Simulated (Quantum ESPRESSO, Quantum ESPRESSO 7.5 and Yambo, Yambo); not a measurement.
**GeS (Pnma): Bethe-Salpeter spectra with Yambo**

Aim: the absorption spectrum of GeS (Pnma) with electron-hole interaction, and what each part of the kernel does.

Method: PBE and many-body steps on it, plane waves, in Quantum ESPRESSO 7.5 and Yambo 5.3.0.

Report form: the programs' logs are mostly left out.

### Step 1. Set-up

Symmetry: Pnma, No. 62, orthorhombic system. Conventional cell: a = 10.481 Å, b = 3.646 Å, c = 4.299 Å, α = 90.00°, β = 90.00°, γ = 90.00°. Nearest to Ge lie 3 S at 2.44 to 2.45 Å. S has 3 Ge at 2.44 to 2.45 Å nearest. Farther neighbours and most contacts between anions are not listed.

The cell and positions come from the Crystallography Open Database and are kept as given unless a step says otherwise.

### Step 2. Empty states on the mesh, 1×4×4 mesh, 187 bands

This step: Quantum ESPRESSO 7.5; DFT, PBE, plane waves, norm-conserving pseudopotentials.

The sums over transitions need many empty states on a uniform mesh; this step solves for them.

File pw.in:

```
&control
  calculation = 'nscf'
  prefix = 'x'
  outdir = 'o'
  pseudo_dir = 'pseudo'
/
&system
  ibrav = 0
  nat = 8
  ntyp = 2
  ecutwfc = 116.0
  nbnd = 187
  force_symmorphic = .true.
/
&electrons
  conv_thr = 1e-9
  electron_maxstep = 80
  diago_full_acc = .true.
  diago_thr_init = 5e-6
/
ATOMIC_SPECIES
  Ge 72.63 Ge.upf
  S 32.06 S.upf
CELL_PARAMETERS angstrom
  10.4810000000 0.0000000000 0.0000000000
  0.0000000000 3.6460000000 0.0000000000
  0.0000000000 0.0000000000 4.2990000000
ATOMIC_POSITIONS crystal
  Ge 0.1221000000 0.2500000000 0.1277000000
  Ge 0.3779000000 0.7500000000 0.6277000000
  Ge 0.6221000000 0.2500000000 0.3723000000
  Ge 0.8779000000 0.7500000000 0.8723000000
  S 0.8495000000 0.2500000000 0.5023000000
  S 0.6505000000 0.7500000000 0.0023000000
  S 0.3495000000 0.2500000000 0.9977000000
  S 0.1505000000 0.7500000000 0.4977000000
K_POINTS automatic
  1 4 4 0 0 0
```

Launch:

```bash
> OMP_NUM_THREADS=1 mpirun -n 8 pw.x -nk 4 -in pw.in > pw.out
```

Wall time 58 s (8 MPI ranks of AMD EPYC 7R43, shared host); peak memory 2.2 GiB.

Numbers from this step:

| Item | Value |
| --- | --- |
| gap | 1.130 eV |
| k of the valence top | 0, 0, 0 |
| k of the conduction bottom | 0, 0, 0 |
| least direct gap | 1.130 eV |
| k points computed | 10 |
| lowest point of the top converged band, above the valence top | 41.35 eV |

On this mesh the gap is 1.130 eV.

The density comes from a self-consistent run that is not shown.

### Step 3. Conversion and set-up

This step: Yambo 5.3.0; conversion and set-up on PBE, plane waves, norm-conserving pseudopotentials.

The states are converted to the many-body program's format and the q mesh is built.

Launch:

```bash
> (cd o/x.save; p2y > p2y.log; mv SAVE ../..); yambo > setup.log
```

### Step 4. Screening and self-energy, 1×4×4 mesh, 187 bands, screening to 95.2 eV

G0W0 replaces the xc potential by the self-energy, built once from these orbitals. Only a window of levels is corrected, while the sums run over the empty bands that the input names.

This step: G0W0 on PBE, plane waves, norm-conserving pseudopotentials.

File gw1.in:

```
HF_and_locXC
gw0
dyson
ppa
em1d
rim_cut
RandQpts= 1000000
RandGvec= 1 RL
EXXRLvcs= 116 Ry
VXCRLvcs= 464 Ry
Chimod= "HARTREE"
% BndsRnXp
 1 | 187 |
%
NGsBlkXp= 7 Ry
% LongDrXp
 1 | 1 | 1 |
%
% GbndRnge
 1 | 187 |
%
DysSolver= "n"
ExtendOut
PPAPntXp= 27.21138 eV
% QPkrange
 1 | 1 | 55 | 58 |
%
```

Launch:

```bash
> OMP_NUM_THREADS=2 mpirun -n 4 yambo -F gw1.in -J gw1 -C gw1 > gw1.log
```

This step gave:

| Item | Value |
| --- | --- |
| G0W0 gap on the points computed | 1.612 eV |
| starting gap on the mesh | 1.130 eV |
| k of the valence top | 0, 0, 0 |
| k of the conduction bottom | 0, 0, 0 |
| least direct G0W0 gap on the computed points | 1.612 eV |

The gap on the mesh goes from 1.13 eV to 1.61 eV, a correction of +0.48 eV.

The gap opens by 0.481 eV; the next steps shift the empty bands rigidly by 0.481 eV.

### Step 5. Empty states on the mesh, 1×4×4 mesh, 94 bands

This step: Quantum ESPRESSO 7.5; DFT, PBE, plane waves, norm-conserving pseudopotentials.

Edit pw.in of step 2 so:

```diff
@@ -11,3 +11,3 @@
   ecutwfc = 116.0
-  nbnd = 187
+  nbnd = 94
   force_symmorphic = .true.
```

Launch:

```bash
> OMP_NUM_THREADS=1 mpirun -n 8 pw.x -nk 4 -in pw.in > pw.out
```

Run time: 26 s. Hardware: 8 MPI ranks; peak memory 1.5 GiB; 3.4 min of CPU time.

This step gave:

- gap: 1.130 eV
- k of the valence top: 0, 0, 0
- k of the conduction bottom: 0, 0, 0
- least direct gap: 1.130 eV
- k points computed: 10
- lowest point of the top converged band, above the valence top: 15.09 eV

On this mesh the gap is 1.130 eV.

### Step 6. Conversion and set-up

This step: Yambo 5.3.0; conversion and set-up on PBE, plane waves, norm-conserving pseudopotentials.

Launch:

```bash
> (cd o/x.save; p2y > p2y.log; mv SAVE ../..); yambo > setup.log
```

### Step 7. Excitons

Light makes an electron and a hole together. The Bethe-Salpeter equation adds their screened attraction and their exchange, in a window of bands around the gap.

This step: Bethe-Salpeter equation on PBE with a scissors shift, plane waves, norm-conserving pseudopotentials.

File bse3.in:

```
optics
bss
bse
em1s
dipoles
rim_cut
RandQpts= 1000000
RandGvec= 1 RL
Chimod= "HARTREE"
BSKmod= "SEX"
BSEmod= "resonant"
BSSmod= "d"
BSENGexx= 20 Ry
BSENGBlk= 4 Ry
% BSEQptR
 1 | 1 |
%
% BSEBands
 53 | 60 |
%
% BEnRange
 0 | 4 | eV
%
% BDmRange
 0.1 | 0.1 | eV
%
BEnSteps= 81
% BLongDir
 1 | 0 | 0 |
%
% BndsRnXs
 37 | 94 |
%
NGsBlkXs= 4 Ry
% LongDrXs
 1 | 1 | 1 |
%
% KfnQP_E
 0.481 | 1.0 | 1.0 |
%
WRbsWF
FFTGvecs= 52 Ry
```

Launch:

```bash
> OMP_NUM_THREADS=2 mpirun -n 4 yambo -F bse3.in -J bse3 -C bse3 > bse3.log
```

This step gave:

| Property | Result |
| --- | --- |
| transitions in the window | 256 |
| direct gap of the transition levels | 1.611 eV |
| lowest state | 1.471 eV |
| first strong exciton (over a fiftieth of the strongest listed) | 1.952 eV |
| binding of the lowest state below the direct gap | 0.1406 eV |
| Coulomb term of one mesh cell | 0.1829 eV |

The binding is 0.77 times the screened Coulomb term of one mesh cell (0.18 eV), so it is not shown settled.

The lowest state lies at 1.471 eV, 0.141 eV under the direct gap.

Lines within 3 meV are set at the lowest of them, and the highest group, which the list may cut short, is left out. Lines of the exciton spectrum (strongest = 100):

| position (eV) | lines merged | strength, relative |
| --- | --- | --- |
| 1.471 | 1 | 0.0 |
| 1.952 | 1 | 60 |
| 1.961 | 1 | 0.0 |
| 2.136 | 1 | 0.0 |
| 2.146 | 1 | 0.0 |
| 2.229 | 1 | 0.1 |
| 2.243 | 1 | 0.0 |
| 2.252 | 1 | 100 |
| 2.267 | 1 | 0.0 |
| 2.271 | 1 | 0.0 |
| 2.292 | 1 | 0.0 |
| 2.303 | 1 | 4.7 |
| 2.309 | 1 | 0.0 |
| 2.322 | 1 | 0.0 |
| 2.334 | 2 | 8.3 |
| 2.349 | 1 | 0.0 |
| 2.387 | 2 | 0.0 |
| 2.391 | 1 | 0.0 |
| 2.443 | 1 | 0.0 |
| 2.475 | 1 | 0.0 |
| 2.497 | 1 | 30 |

Field along x; broadening 0.1 eV; transition window only. Limits: finite bands, cutoff and mesh; no spin-orbit coupling; coarse k mesh; exciton not shown settled in the k mesh. ε₂ against photon energy; read off at these points:

| photon energy (eV) | BSE | no electron-hole interaction |
| --- | --- | --- |
| 0.00 | 0.360 | 0.294 |
| 0.10 | 0.393 | 0.318 |
| 0.20 | 0.429 | 0.345 |
| 0.30 | 0.472 | 0.375 |
| 0.45 | 0.549 | 0.429 |
| 0.55 | 0.612 | 0.472 |
| 0.65 | 0.688 | 0.522 |
| 0.75 | 0.779 | 0.581 |
| 0.85 | 0.890 | 0.651 |
| 0.95 | 1.03 | 0.735 |
| 1.10 | 1.31 | 0.899 |
| 1.20 | 1.58 | 1.04 |
| 1.30 | 1.95 | 1.23 |
| 1.40 | 2.47 | 1.48 |
| 1.50 | 3.29 | 1.82 |
| 1.60 | 4.67 | 2.32 |
| 1.75 | 9.84 | 3.70 |
| 1.85 | 20.9 | 5.67 |
| 1.95 | 40.4 | 10.4 |
| 2.05 | 30.8 | 22.7 |
| 2.15 | 38.8 | 24.3 |
| 2.25 | 68.2 | 22.4 |
| 2.40 | 37.7 | 57.3 |
| 2.50 | 38.7 | 50.1 |
| 2.60 | 41.7 | 38.0 |
| 2.65 | 46.4 | 39.8 |
| 2.70 | 42.7 | 42.4 |
| 2.80 | 29.6 | 46.2 |
| 2.90 | 38.7 | 29.4 |
| 2.95 | 42.1 | 26.9 |
| 3.05 | 35.0 | 38.4 |
| 3.15 | 27.3 | 44.1 |
| 3.25 | 19.3 | 41.6 |
| 3.35 | 16.5 | 24.8 |
| 3.45 | 11.0 | 22.2 |
| 3.55 | 8.37 | 16.9 |
| 3.70 | 5.93 | 10.7 |
| 3.80 | 5.89 | 8.96 |
| 3.90 | 9.40 | 7.53 |
| 4.00 | 7.93 | 10.3 |

### Step 8. Triplet (no exchange term)

bse4.in, as its differences from bse3.in of step 7:

```diff
@@ -12,3 +12,3 @@
 BSSmod= "d"
-BSENGexx= 20 Ry
+BSENGexx= 1 RL
 BSENGBlk= 4 Ry
```

Launch:

```bash
> OMP_NUM_THREADS=2 mpirun -n 4 yambo -F bse4.in -J bse4,bse3_W -C bse4 > bse4.log
```

The lowest triplet lies at 1.437 eV; without spin-orbit coupling triplets are dark, so no spectrum is read.

### Step 9. Empty states on the mesh, 2×4×4 mesh, 94 bands

This step: Quantum ESPRESSO 7.5; DFT, PBE, plane waves, norm-conserving pseudopotentials.

Edit pw.in of step 5 so:

```diff
@@ -37,2 +37,2 @@
 K_POINTS automatic
-  1 4 4 0 0 0
+  2 4 4 0 0 0
```

Launch:

```bash
> OMP_NUM_THREADS=1 mpirun -n 8 pw.x -nk 4 -in pw.in > pw.out
```

Elapsed: 36 s, on 8 MPI ranks; peak memory 1.5 GiB; 4.7 min of CPU time.

Numbers from this step:

```yaml
gap: 1.130 eV
k_of_the_valence_top: 0, 0, 0
k_of_the_conduction_bottom: 0, 0, 0
least_direct_gap: 1.130 eV
k_points_computed: 20
lowest_point_of_the_top_converged_band_above_the_valence_top: 15.09 eV
```

On this mesh the gap is 1.130 eV.

### Step 10. Conversion and set-up

This step: Yambo 5.3.0; conversion and set-up on PBE, plane waves, norm-conserving pseudopotentials.

Launch:

```bash
> (cd o/x.save; p2y > p2y.log; mv SAVE ../..); yambo > setup.log
```

### Step 11. k mesh (2×4×4)

This step: Bethe-Salpeter equation on PBE with a scissors shift, plane waves, norm-conserving pseudopotentials.

bse6.in, as its differences from bse4.in of step 8:

```diff
@@ -12,3 +12,3 @@
 BSSmod= "d"
-BSENGexx= 1 RL
+BSENGexx= 20 Ry
 BSENGBlk= 4 Ry
```

Launch:

```bash
> OMP_NUM_THREADS=2 mpirun -n 4 yambo -F bse6.in -J bse6 -C bse6 > bse6.log
```

This step gave:

| Quantity | Value |
| --- | --- |
| transitions in the window | 512 |
| direct gap of the transition levels | 1.611 eV |
| lowest state | 1.465 eV |
| first strong exciton (over a fiftieth of the strongest listed) | 1.946 eV |
| binding of the lowest state below the direct gap | 0.1465 eV |
| Coulomb term of one mesh cell | 0.1802 eV |

The binding is 0.81 times the screened Coulomb term of one mesh cell (0.18 eV), so it is not shown settled.

The lowest state lies at 1.465 eV, 0.147 eV under the direct gap.

### Step 12. Triplet (no exchange term)

bse7.in, as its differences from bse6.in of step 11:

```diff
@@ -12,3 +12,3 @@
 BSSmod= "d"
-BSENGexx= 20 Ry
+BSENGexx= 1 RL
 BSENGBlk= 4 Ry
```

Launch:

```bash
> OMP_NUM_THREADS=2 mpirun -n 4 yambo -F bse7.in -J bse7,bse6_W -C bse7 > bse7.log
```

The lowest triplet lies at 1.450 eV; without spin-orbit coupling triplets are dark, so no spectrum is read.

### Step 13. Empty states on the mesh, 2×6×6 mesh, 94 bands

This step: Quantum ESPRESSO 7.5; DFT, PBE, plane waves, norm-conserving pseudopotentials.

Edit pw.in of step 9 so:

```diff
@@ -37,2 +37,2 @@
 K_POINTS automatic
-  2 4 4 0 0 0
+  2 6 6 0 0 0
```

Launch:

```bash
> OMP_NUM_THREADS=1 mpirun -n 8 pw.x -nk 4 -in pw.in > pw.out
```

The job ended after 80 s (8 MPI ranks; peak memory 1.5 GiB).

Numbers from this step:

- gap: 1.130 eV
- k of the valence top: 0, 0, 0
- k of the conduction bottom: 0, 0, 0
- least direct gap: 1.130 eV
- k points computed: 40
- lowest point of the top converged band, above the valence top: 15.26 eV

On this mesh the gap is 1.130 eV.

### Step 14. Conversion and set-up

This step: Yambo 5.3.0; conversion and set-up on PBE, plane waves, norm-conserving pseudopotentials.

Launch:

```bash
> (cd o/x.save; p2y > p2y.log; mv SAVE ../..); yambo > setup.log
```

### Step 15. k mesh (2×6×6)

This step: Bethe-Salpeter equation on PBE with a scissors shift, plane waves, norm-conserving pseudopotentials.

bse9.in, as its differences from bse7.in of step 12:

```diff
@@ -12,3 +12,3 @@
 BSSmod= "d"
-BSENGexx= 1 RL
+BSENGexx= 20 Ry
 BSENGBlk= 4 Ry
```

Launch:

```bash
> OMP_NUM_THREADS=2 mpirun -n 4 yambo -F bse9.in -J bse9 -C bse9 > bse9.log
```

This step gave:

| Item | Value |
| --- | --- |
| transitions in the window | 1152 |
| direct gap of the transition levels | 1.611 eV |
| lowest state | 1.497 eV |
| first strong exciton (over a fiftieth of the strongest listed) | 2.042 eV |
| binding of the lowest state below the direct gap | 0.1141 eV |
| Coulomb term of one mesh cell | 0.1320 eV |

The binding is 0.86 times the screened Coulomb term of one mesh cell (0.13 eV), so it is not shown settled.

The lowest state lies at 1.497 eV, 0.114 eV under the direct gap.

### Step 16. Triplet (no exchange term)

bse10.in, as its differences from bse9.in of step 15:

```diff
@@ -12,3 +12,3 @@
 BSSmod= "d"
-BSENGexx= 20 Ry
+BSENGexx= 1 RL
 BSENGBlk= 4 Ry
```

Launch:

```bash
> OMP_NUM_THREADS=2 mpirun -n 4 yambo -F bse10.in -J bse10,bse9_W -C bse10 > bse10.log
```

The lowest triplet lies at 1.487 eV; without spin-orbit coupling triplets are dark, so no spectrum is read.

### Step 17. Empty states on the mesh, 4×8×6 mesh, 94 bands

This step: Quantum ESPRESSO 7.5; DFT, PBE, plane waves, norm-conserving pseudopotentials.

Edit pw.in of step 13 so:

```diff
@@ -37,2 +37,2 @@
 K_POINTS automatic
-  2 6 6 0 0 0
+  4 8 6 0 0 0
```

Launch:

```bash
> OMP_NUM_THREADS=1 mpirun -n 8 pw.x -nk 4 -in pw.in > pw.out
```

Wall time 3.3 min (8 MPI ranks); peak memory 1.5 GiB.

Numbers from this step:

| Quantity | Value |
| --- | --- |
| gap | 1.130 eV |
| k of the valence top | 0, 0, 0 |
| k of the conduction bottom | 0, 0, 0 |
| least direct gap | 1.130 eV |
| k points computed | 100 |
| lowest point of the top converged band, above the valence top | 15.26 eV |

On this mesh the gap is 1.130 eV.

### Step 18. Conversion and set-up

This step: Yambo 5.3.0; conversion and set-up on PBE, plane waves, norm-conserving pseudopotentials.

Launch:

```bash
> (cd o/x.save; p2y > p2y.log; mv SAVE ../..); yambo > setup.log
```

### Step 19. k mesh (4×8×6)

This step: Bethe-Salpeter equation on PBE with a scissors shift, plane waves, norm-conserving pseudopotentials.

bse12.in, as its differences from bse10.in of step 16:

```diff
@@ -12,3 +12,3 @@
 BSSmod= "d"
-BSENGexx= 1 RL
+BSENGexx= 20 Ry
 BSENGBlk= 4 Ry
```

Launch:

```bash
> OMP_NUM_THREADS=2 mpirun -n 4 yambo -F bse12.in -J bse12 -C bse12 > bse12.log
```

This step gave:

- transitions in the window: 3072
- direct gap of the transition levels: 1.611 eV
- lowest state: 1.523 eV
- first strong exciton (over a fiftieth of the strongest listed): 2.068 eV
- binding of the lowest state below the direct gap: 0.08842 eV
- Coulomb term of one mesh cell: 0.1032 eV

The binding is 0.86 times the screened Coulomb term of one mesh cell (0.10 eV), so it is not shown settled.

The lowest state lies at 1.523 eV, 0.088 eV under the direct gap.

The ε₂ has structure finer than the step of the table below, so its rows give means over 0.2 eV, whole bins alone (the curve runs from 0 to 4 eV). Peaks (eV: height): BSE 2.55: 18.9, 3.00: 17.3; no electron-hole interaction 2.40: 14.2, 2.70: 15.9, 3.20: 16.5, 3.80: 12.8.

Field along x; broadening 0.1 eV; transition window only. Limits: finite bands, cutoff and mesh; no spin-orbit coupling; exciton not shown settled in the k mesh. Table of ε₂ by photon energy; means over each step:

| photon energy (eV) | BSE | no electron-hole interaction |
| --- | --- | --- |
| 0.2 | 0.163 | 0.136 |
| 0.4 | 0.194 | 0.159 |
| 0.6 | 0.235 | 0.190 |
| 0.8 | 0.291 | 0.230 |
| 1.0 | 0.374 | 0.287 |
| 1.2 | 0.504 | 0.371 |
| 1.4 | 0.731 | 0.506 |
| 1.6 | 1.20 | 0.752 |
| 1.8 | 2.65 | 1.32 |
| 2.0 | 9.88 | 3.52 |
| 2.2 | 14.9 | 10.3 |
| 2.4 | 14.5 | 13.1 |
| 2.6 | 17.3 | 13.7 |
| 2.8 | 13.3 | 12.9 |
| 3.0 | 16.8 | 13.0 |
| 3.2 | 13.4 | 15.8 |
| 3.4 | 9.88 | 11.6 |
| 3.6 | 10.8 | 10.9 |
| 3.8 | 10.3 | 12.2 |

### Step 20. Triplet (no exchange term)

bse13.in, as its differences from bse12.in of step 19:

```diff
@@ -12,3 +12,3 @@
 BSSmod= "d"
-BSENGexx= 20 Ry
+BSENGexx= 1 RL
 BSENGBlk= 4 Ry
```

Launch:

```bash
> OMP_NUM_THREADS=2 mpirun -n 4 yambo -F bse13.in -J bse13,bse12_W -C bse13 > bse13.log
```

The lowest triplet lies at 1.519 eV; without spin-orbit coupling triplets are dark, so no spectrum is read.

### Step 21. Empty states on the mesh, 4×8×8 mesh, 94 bands

This step: Quantum ESPRESSO 7.5; DFT, PBE, plane waves, norm-conserving pseudopotentials.

Edit pw.in of step 17 so:

```diff
@@ -37,2 +37,2 @@
 K_POINTS automatic
-  4 8 6 0 0 0
+  4 8 8 0 0 0
```

Launch:

```bash
> OMP_NUM_THREADS=1 mpirun -n 8 pw.x -nk 4 -in pw.in > pw.out
```

It took 3.8 min on 8 MPI ranks; peak memory 1.5 GiB; 30 min of CPU time.

Numbers from this step:

```
gap                                                           : 1.130 eV
k of the valence top                                          : 0, 0, 0
k of the conduction bottom                                    : 0, 0, 0
least direct gap                                              : 1.130 eV
k points computed                                             : 132
lowest point of the top converged band, above the valence top : 15.09 eV
```

On this mesh the gap is 1.130 eV.

### Step 22. Conversion and set-up

This step: Yambo 5.3.0; conversion and set-up on PBE, plane waves, norm-conserving pseudopotentials.

Launch:

```bash
> (cd o/x.save; p2y > p2y.log; mv SAVE ../..); yambo > setup.log
```

### Step 23. k mesh (4×8×8)

This step: Bethe-Salpeter equation on PBE with a scissors shift, plane waves, norm-conserving pseudopotentials.

bse15.in, as its differences from bse13.in of step 20:

```diff
@@ -12,3 +12,3 @@
 BSSmod= "d"
-BSENGexx= 1 RL
+BSENGexx= 20 Ry
 BSENGBlk= 4 Ry
@@ -18,3 +18,3 @@
 % BSEBands
- 53 | 60 |
+ 54 | 60 |
 %
```

Launch:

```bash
> OMP_NUM_THREADS=2 mpirun -n 4 yambo -F bse15.in -J bse15 -C bse15 > bse15.log
```

This step gave:

* transitions in the window: 3072
* direct gap of the transition levels: 1.611 eV
* lowest state: 1.529 eV
* first strong exciton (over a fiftieth of the strongest listed): 2.012 eV
* binding of the lowest state below the direct gap: 0.08240 eV
* Coulomb term of one mesh cell: 0.09322 eV

The binding is 0.88 times the screened Coulomb term of one mesh cell (0.09 eV), so it is not shown settled.

The lowest state lies at 1.529 eV, 0.082 eV under the direct gap.

[end of part 1 of 2]

[Paths, hosts, dates, memory and timing lines, banners, echoed tables and standing remarks are left out of the program output.]

[Logs are printed without paths, hosts, clocks, repeated set-up lines and the standing remarks that a program may print on its own settings, such as how far it seeks lower states.]

[Runs of the session that timed out or met a known fault of the program may be left out.]

[Hosts, paths, dates, database ids (printed as entryN), source tags and the programs' standing remarks are cut or masked in the printed files.]
